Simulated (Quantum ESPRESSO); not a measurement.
# Fixed-spin-moment curve of CrTe2

How stiff is the total moment of CrTe2, and does E(M) have further minima?

Program: Quantum ESPRESSO 7.5. Level of theory: PBEsol; plane waves with GBRV 1.5 PBEsol potentials, no spin-orbit coupling. Results are calculated unless marked as measured.

## 1. Starting point

It takes space group P-3m1 (No. 164, trigonal). Conventional cell: a = 3.863 Å, b = 3.863 Å, c = 6.200 Å, α = 90.00°, β = 90.00°, γ = 120.00°. Cr has 6 Te at 2.71 Å nearest. Te has 3 Cr at 2.71 Å nearest. Farther neighbours and most contacts between anions are not listed.

The cell comes from Materials Project 2023-11-01, a database of computed structures, and need not be the stable phase.

## 2. The free run

Contents of pw.in:

```
&CONTROL
  calculation = 'scf'
  prefix = 'pwscf'
  outdir = './tmp'
  pseudo_dir = './pseudo'
  disk_io = 'nowf'
/
&SYSTEM
  ibrav = 0
  celldm(1) = 8
  nat = 3
  ntyp = 2
  ecutwfc = 40
  ecutrho = 280
  nbnd = 22
  occupations = 'smearing'
  smearing = 'fd'
  degauss = 0.00367493
  nspin = 2
  starting_magnetization(1) = 0.2143
  starting_magnetization(2) = 0
/
&ELECTRONS
  conv_thr = 6d-09
  electron_maxstep = 150
  mixing_beta = 0.3
/
ATOMIC_SPECIES
Cr     51.9961 cr_pbesol_v1.5.uspp.F.UPF
Te    127.6000 te_pbesol_v1.uspp.F.UPF
CELL_PARAMETERS alat
   0.9125628217029    0.0000000000000    0.0000000000000
  -0.4562814108632    0.7903025861580    0.0000000000000
   0.0000000000000    0.0000000000000    1.4644322082627
ATOMIC_POSITIONS crystal
Cr      0.0000000000    0.0000000000    0.5000000000
Te      0.3333333300    0.6666666700    0.2521245300
Te      0.6666666700    0.3333333300    0.7478754700
K_POINTS automatic
6 6 6 0 0 0
```

Started as:

```bash
$ OMP_NUM_THREADS=1 mpirun -n 2 pw.x -nk 2 -in pw.in > pw.out
```

The program printed:

```text
Program PWSCF v.7.5 starts

     Message from routine setup:
     using ibrav=0 with symmetry is DISCOURAGED, use correct ibrav instead

     K-points division:     npool     =       2
     Subspace diagonalization in iterative solution of the eigenvalue problem:

     G-vector sticks info
     --------------------
     sticks:   dense  smooth     PW     G-vecs:    dense   smooth      PW
     Sum        1039     583    187                42873    18485    3043

     Using Slab Decomposition

     bravais-lattice index     =            0
     lattice parameter (alat)  =       8.0000  a.u.
     unit-cell volume          =     540.7486 (a.u.)^3
     number of atoms/cell      =            3
     number of atomic types    =            2
     number of electrons       =        26.00
     number of Kohn-Sham states=           22
     kinetic-energy cutoff     =      40.0000  Ry
     charge density cutoff     =     280.0000  Ry
     scf convergence threshold =      6.0E-09
     mixing beta               =       0.3000
     number of iterations used =            8  plain     mixing
     Exchange-correlation= SLA  PW   PSX  PSC
                           (   1   4  10   8   0   0   0)

     celldm(1)=   8.000000  celldm(2)=   0.000000  celldm(3)=   0.000000
     celldm(4)=   0.000000  celldm(5)=   0.000000  celldm(6)=   0.000000

     crystal axes: (cart. coord. in units of alat)
               a(1) = (   0.912563   0.000000   0.000000 )
               a(2) = (  -0.456281   0.790303   0.000000 )
               a(3) = (   0.000000   0.000000   1.464432 )

     reciprocal axes: (cart. coord. in units 2 pi/alat)
               b(1) = (  1.095815  0.632669 -0.000000 )
               b(2) = (  0.000000  1.265338  0.000000 )
               b(3) = (  0.000000 -0.000000  0.682859 )

     PseudoPot. # 1 for Cr read from file:
     cr_pbesol_v1.5.uspp.F.UPF
     Pseudo is Ultrasoft + core correction, Zval = 14.0
     Generated by new atomic code, or converted to UPF format
     Using radial grid of  857 points,  6 beta functions with:
                l(1) =   0
                l(2) =   0
                l(3) =   1
                l(4) =   1
                l(5) =   2
                l(6) =   2
     Q(r) pseudized with  8 coefficients,  rinner =    0.950   0.950   0.950
                                                       0.950   0.950

     PseudoPot. # 2 for Te read from file:
     te_pbesol_v1.uspp.F.UPF
     Pseudo is Ultrasoft + core correction, Zval =  6.0
     Generated by new atomic code, or converted to UPF format
     Using radial grid of  891 points,  5 beta functions with:
                l(1) =   0
                l(2) =   0
                l(3) =   1
                l(4) =   1
                l(5) =   2
     Q(r) pseudized with  6 coefficients,  rinner =    1.800   1.800   1.800
                                                       1.800   1.800

     atomic species   valence    mass     pseudopotential
     Cr               14.00    51.99610     Cr( 1.00)
     Te                6.00   127.60000     Te( 1.00)

     Starting magnetic structure
     atomic species   magnetization
     Cr              0.214
     Te              0.000

     12 Sym. Ops., with inversion, found

   Cartesian axes

     site n.     atom                  positions (alat units)
         1        Cr     tau(   1) = (   0.0000000   0.0000000   0.7322161  )
         2        Te     tau(   2) = (  -0.0000000   0.5268684   0.3692193  )
         3        Te     tau(   3) = (   0.4562814   0.2634342   1.0952129  )

     number of k points=    34  Fermi-Dirac smearing, width (Ry)=  0.0037
                       cart. coord. in units 2pi/alat
        k(    1) = (   0.0000000   0.0000000   0.0000000), wk =   0.0046296
        k(    2) = (   0.0000000   0.0000000   0.1138098), wk =   0.0092593
        k(    3) = (   0.0000000   0.0000000   0.2276195), wk =   0.0092593
        k(    4) = (   0.0000000   0.0000000  -0.3414293), wk =   0.0046296
        k(    5) = (   0.0000000   0.2108897   0.0000000), wk =   0.0277778
        [... 29 further k-points ...]

     Dense  grid:    42873 G-vectors     FFT dimensions: (  40,  40,  64)

     Smooth grid:    18485 G-vectors     FFT dimensions: (  30,  30,  48)

     Generating pointlists ...
     new r_m :   0.2639 (alat units)  2.1114 (a.u.) for type    1
     new r_m :   0.2639 (alat units)  2.1114 (a.u.) for type    2

     Initial potential from superposition of free atoms

     starting charge      24.9996, renormalised to      26.0000

     negative rho (up, down):  9.658E-04 6.224E-04
     Starting wfcs are   18 randomized atomic wfcs +    4 random wfcs

     Self-consistent Calculation

     iteration #  1     ecut=    40.00 Ry     beta= 0.30
     Davidson diagonalization with overlap
     ethr =  1.00E-02,  avg # of iterations =  5.7

     negative rho (up, down):  7.164E-04 9.863E-04

     total energy              =    -228.18216292 Ry
     estimated scf accuracy    <       0.50931231 Ry

     total magnetization       =     2.24 Bohr mag/cell
     absolute magnetization    =     2.88 Bohr mag/cell

     iteration #  2     ecut=    40.00 Ry     beta= 0.30
     Davidson diagonalization with overlap
     ethr =  1.96E-03,  avg # of iterations =  2.0

     negative rho (up, down):  5.199E-04 1.045E-03

     total energy              =    -228.17306600 Ry
     estimated scf accuracy    <       0.85085271 Ry

     total magnetization       =     2.70 Bohr mag/cell
     absolute magnetization    =     3.25 Bohr mag/cell

     iteration #  3     ecut=    40.00 Ry     beta= 0.30
     Davidson diagonalization with overlap
     ethr =  1.96E-03,  avg # of iterations =  1.0

     negative rho (up, down):  2.209E-04 1.312E-03

     total energy              =    -228.27153039 Ry
     estimated scf accuracy    <       0.12031206 Ry

     total magnetization       =     2.28 Bohr mag/cell
     absolute magnetization    =     3.13 Bohr mag/cell

     [... further iterations left out ...]

     iteration #  9     ecut=    40.00 Ry     beta= 0.30
     Davidson diagonalization with overlap
     ethr =  2.16E-08,  avg # of iterations =  2.0

     negative rho (up, down):  0.000E+00 1.830E-03

     total energy              =    -228.28672038 Ry
     estimated scf accuracy    <       0.00000058 Ry

     total magnetization       =     2.46 Bohr mag/cell
     absolute magnetization    =     3.49 Bohr mag/cell

     iteration # 10     ecut=    40.00 Ry     beta= 0.30
     Davidson diagonalization with overlap
     ethr =  2.23E-09,  avg # of iterations =  2.0

     negative rho (up, down):  0.000E+00 1.832E-03

     total energy              =    -228.28672089 Ry
     estimated scf accuracy    <       0.00000021 Ry

     total magnetization       =     2.46 Bohr mag/cell
     absolute magnetization    =     3.50 Bohr mag/cell

     iteration # 11     ecut=    40.00 Ry     beta= 0.30
     Davidson diagonalization with overlap
     ethr =  8.09E-10,  avg # of iterations =  1.6

     negative rho (up, down):  0.000E+00 1.836E-03

     total energy              =    -228.28672102 Ry
     estimated scf accuracy    <       0.00000001 Ry

     total magnetization       =     2.46 Bohr mag/cell
     absolute magnetization    =     3.50 Bohr mag/cell

     iteration # 12     ecut=    40.00 Ry     beta= 0.30
     Davidson diagonalization with overlap
     ethr =  5.47E-11,  avg # of iterations =  3.3

     negative rho (up, down):  0.000E+00 1.837E-03

     Magnetic moment per site  (integrated on atomic sphere of radius R)
     atom   1 (R=0.264)  charge= 12.4952  magn=  2.7419
     atom   2 (R=0.264)  charge=  3.1471  magn= -0.1595
     atom   3 (R=0.264)  charge=  3.1471  magn= -0.1595

     End of self-consistent calculation

     [... lines left out ...]
     the Fermi energy is     7.2543 ev

!    total energy              =    -228.28672111 Ry
     estimated scf accuracy    <          2.1E-09 Ry
     smearing contrib. (-TS)   =      -0.00113381 Ry
     internal energy E=F+TS    =    -228.28558731 Ry

     The total energy is F=E-TS. E is the sum of the following terms:
     one-electron contribution =    -150.15418280 Ry
     hartree contribution      =      83.52382599 Ry
     xc contribution           =     -50.98841545 Ry
     ewald contribution        =    -110.66681504 Ry

     total magnetization       =     2.46 Bohr mag/cell
     absolute magnetization    =     3.50 Bohr mag/cell

     convergence has been achieved in  12 iterations

=------------------------------------------------------------------------------=
   JOB DONE.
=------------------------------------------------------------------------------=
```

Elapsed: 54 s, on 2 MPI ranks of Intel Xeon Platinum 8259CL at 2.50GHz (Skylake/Cascade Lake), shared host; peak memory 0.33 GiB.

Spin moment in the atom's sphere by atom:

```tsv
atom	spin moment in the atom's sphere (μB)
Cr1	2.74
Te2	-0.16
Te3	-0.16
```

This step gave:

```
smearing term TS       : 0.01543 eV
magnetization          : 2.457 μB
absolute magnetization : 3.499 μB
final state            : ferromagnetic
```

## 3. Moment fixed at 0 μB

The two spin channels are filled to separate Fermi energies, so that the total moment meets the target. Half of the up one less the down one is the slope dE/dM.

pw.in: that of step 2 with these lines changed.

```diff
@@ -19,4 +19,5 @@
   nspin = 2
-  starting_magnetization(1) = 0.2143
+  starting_magnetization(1) = 0.0107
   starting_magnetization(2) = 0
+  tot_magnetization = 0
 /
```

The program printed:

```text
     [... lines left out ...]
Program PWSCF v.7.5 starts
     [... lines left out ...]
     number of atoms/cell      =            3
     [... lines left out ...]
     number of electrons       =        26.00 (up:  13.00, down:  13.00)
     number of Kohn-Sham states=           22
     kinetic-energy cutoff     =      40.0000  Ry
     charge density cutoff     =     280.0000  Ry
     scf convergence threshold =      6.0E-09
     [... lines left out ...]
     12 Sym. Ops., with inversion, found
     [... lines left out ...]
     number of k points=    34  Fermi-Dirac smearing, width (Ry)=  0.0037
     [... lines left out ...]
     iteration # 16     ecut=    40.00 Ry     beta= 0.30
     [... lines left out ...]
     Magnetic moment per site  (integrated on atomic sphere of radius R)
     atom   1 (R=0.264)  charge= 12.4883  magn=  0.0000
     atom   2 (R=0.264)  charge=  3.1260  magn= -0.0000
     atom   3 (R=0.264)  charge=  3.1260  magn= -0.0000
     [... lines left out ...]
     the spin up/dw Fermi energies are     7.5090    7.5091 ev
!    total energy              =    -228.22213309 Ry
     estimated scf accuracy    <          1.7E-09 Ry
     smearing contrib. (-TS)   =      -0.00348848 Ry
     [... lines left out ...]
     total magnetization       =    -0.00 Bohr mag/cell
     absolute magnetization    =     0.00 Bohr mag/cell
     convergence has been achieved in  16 iterations
```

It took 64 s on 2 MPI ranks; peak memory 0.33 GiB; 2.1 min of CPU time.

Numbers from this step:

```yaml
magnetization: 0 μB
absolute_magnetization: 0 μB
half_the_difference_of_the_two_fermi_energies: 0 meV
largest_moment: 0 μB
```

## 4. Moment fixed at 0.553 μB

pw.in: that of step 3 with these lines changed.

```diff
@@ -19,5 +19,5 @@
   nspin = 2
-  starting_magnetization(1) = 0.0107
+  starting_magnetization(1) = 0.0395
   starting_magnetization(2) = 0
-  tot_magnetization = 0
+  tot_magnetization = 0.553
 /
```

The program printed:

```text
     [... lines left out ...]
Program PWSCF v.7.5 starts
     [... lines left out ...]
     number of atoms/cell      =            3
     [... lines left out ...]
     number of electrons       =        26.00 (up:  13.28, down:  12.72)
     number of Kohn-Sham states=           22
     kinetic-energy cutoff     =      40.0000  Ry
     charge density cutoff     =     280.0000  Ry
     scf convergence threshold =      6.0E-09
     [... lines left out ...]
     12 Sym. Ops., with inversion, found
     [... lines left out ...]
     number of k points=    34  Fermi-Dirac smearing, width (Ry)=  0.0037
     [... lines left out ...]
     iteration # 24     ecut=    40.00 Ry     beta= 0.30
     [... lines left out ...]
     Magnetic moment per site  (integrated on atomic sphere of radius R)
     atom   1 (R=0.264)  charge= 12.4904  magn=  0.8887
     atom   2 (R=0.264)  charge=  3.1281  magn= -0.1079
     atom   3 (R=0.264)  charge=  3.1281  magn= -0.1079
     [... lines left out ...]
     the spin up/dw Fermi energies are     7.2509    7.8233 ev
!    total energy              =    -228.22897828 Ry
     estimated scf accuracy    <          2.2E-09 Ry
     smearing contrib. (-TS)   =      -0.00259141 Ry
     [... lines left out ...]
     total magnetization       =     0.55 Bohr mag/cell
     absolute magnetization    =     1.32 Bohr mag/cell
     convergence has been achieved in  24 iterations
```

Wall time 98 s (2 MPI ranks); peak memory 0.34 GiB; 3.2 min of CPU time.

Spin moment in the atom's sphere by atom:

```tsv
atom	spin moment in the atom's sphere (μB)
Cr1	0.889
Te2	-0.108
Te3	-0.108
```

This step gave:

| Property | Result |
| --- | --- |
| magnetization | 0.553 μB |
| absolute magnetization | 1.319 μB |
| half the difference of the two Fermi energies | -286.2 meV |

## 5. Moment fixed at 1.106 μB

pw.in: that of step 4 with these lines changed.

```diff
@@ -14,3 +14,3 @@
   ecutrho = 280
-  nbnd = 22
+  nbnd = 23
   occupations = 'smearing'
@@ -19,5 +19,5 @@
   nspin = 2
-  starting_magnetization(1) = 0.0395
+  starting_magnetization(1) = 0.079
   starting_magnetization(2) = 0
-  tot_magnetization = 0.553
+  tot_magnetization = 1.106
 /
```

The program printed:

```text
     [... lines left out ...]
Program PWSCF v.7.5 starts
     [... lines left out ...]
     number of atoms/cell      =            3
     [... lines left out ...]
     number of electrons       =        26.00 (up:  13.55, down:  12.45)
     number of Kohn-Sham states=           23
     kinetic-energy cutoff     =      40.0000  Ry
     charge density cutoff     =     280.0000  Ry
     scf convergence threshold =      6.0E-09
     [... lines left out ...]
     12 Sym. Ops., with inversion, found
     [... lines left out ...]
     number of k points=    34  Fermi-Dirac smearing, width (Ry)=  0.0037
     [... lines left out ...]
     iteration # 15     ecut=    40.00 Ry     beta= 0.30
     [... lines left out ...]
     Magnetic moment per site  (integrated on atomic sphere of radius R)
     atom   1 (R=0.264)  charge= 12.4904  magn=  1.7029
     atom   2 (R=0.264)  charge=  3.1350  magn= -0.2005
     atom   3 (R=0.264)  charge=  3.1350  magn= -0.2005
     [... lines left out ...]
     the spin up/dw Fermi energies are     7.1031    8.0598 ev
!    total energy              =    -228.24509180 Ry
     estimated scf accuracy    <          5.4E-09 Ry
     smearing contrib. (-TS)   =      -0.00226110 Ry
     [... lines left out ...]
     total magnetization       =     1.11 Bohr mag/cell
     absolute magnetization    =     2.50 Bohr mag/cell
     convergence has been achieved in  15 iterations
```

It took 64 s on 2 MPI ranks; peak memory 0.39 GiB; 2.1 min of CPU time.

Numbers from this step:

| Quantity | Value |
| --- | --- |
| magnetization | 1.106 μB |
| absolute magnetization | 2.496 μB |
| half the difference of the two Fermi energies | -478.4 meV |
| largest moment | 1.703 μB |

## 6. All moments

The runs not shown differ in the target, the start and the number of states alone. The point at 2.46 μB is the free run, entered with slope zero.

Energy over the lowest against total spin moment:

```tsv
total spin moment (μB a cell)	energy over the lowest (meV a cell)
0.00	879
0.55	786
1.11	566
1.66	282
2.21	25.0
2.46	0
2.77	24.5
3.32	213
```

dE/dM against total spin moment:

```tsv
total spin moment (μB a cell)	dE/dM (meV/μB)
0.00	-0.0438
0.55	-286
1.11	-478
1.66	-522
2.21	-288
2.46	0
2.77	148
3.32	531
```

Table of largest site moment by total spin moment:

```tsv
total spin moment (μB a cell)	largest site moment (μB)
0.00	4.4e-5
0.55	0.889
1.11	1.70
1.66	2.31
2.21	2.66
2.46	2.74
2.77	2.83
3.32	2.96
```

## 7. Outcome

```yaml
moment_of_the_free_run: 2.46 μB a cell
energy_at_zero_total_moment: 879 meV a cell over the lowest
delta_e_delta_m2_from_the_lowest_point_to_2p77_and_to_2p21_mu_b: 259 and 416 meV/μB²
```

In words: At zero total moment the site moments vanish, so the 879 meV a cell is the energy of forming them. The points show one minimum alone. The cell holds one seeded atom, so opposed orders, which may lie lower, cannot form in it.

[Logs and program files are shortened in this print: banners, set-up blocks, solver, clock and traceback lines can be left out without a mark of their own.]

[Logs are printed without paths, hosts, clocks, repeated set-up lines and the standing remarks that a program may print on its own settings, such as how far it seeks lower states.]

[Hosts, paths, dates, database ids (printed as entryN), source tags and the programs' standing remarks are cut or masked in the printed files.]

[Where a cell is said to come from a database of computed structures, the database is the Materials Project.]
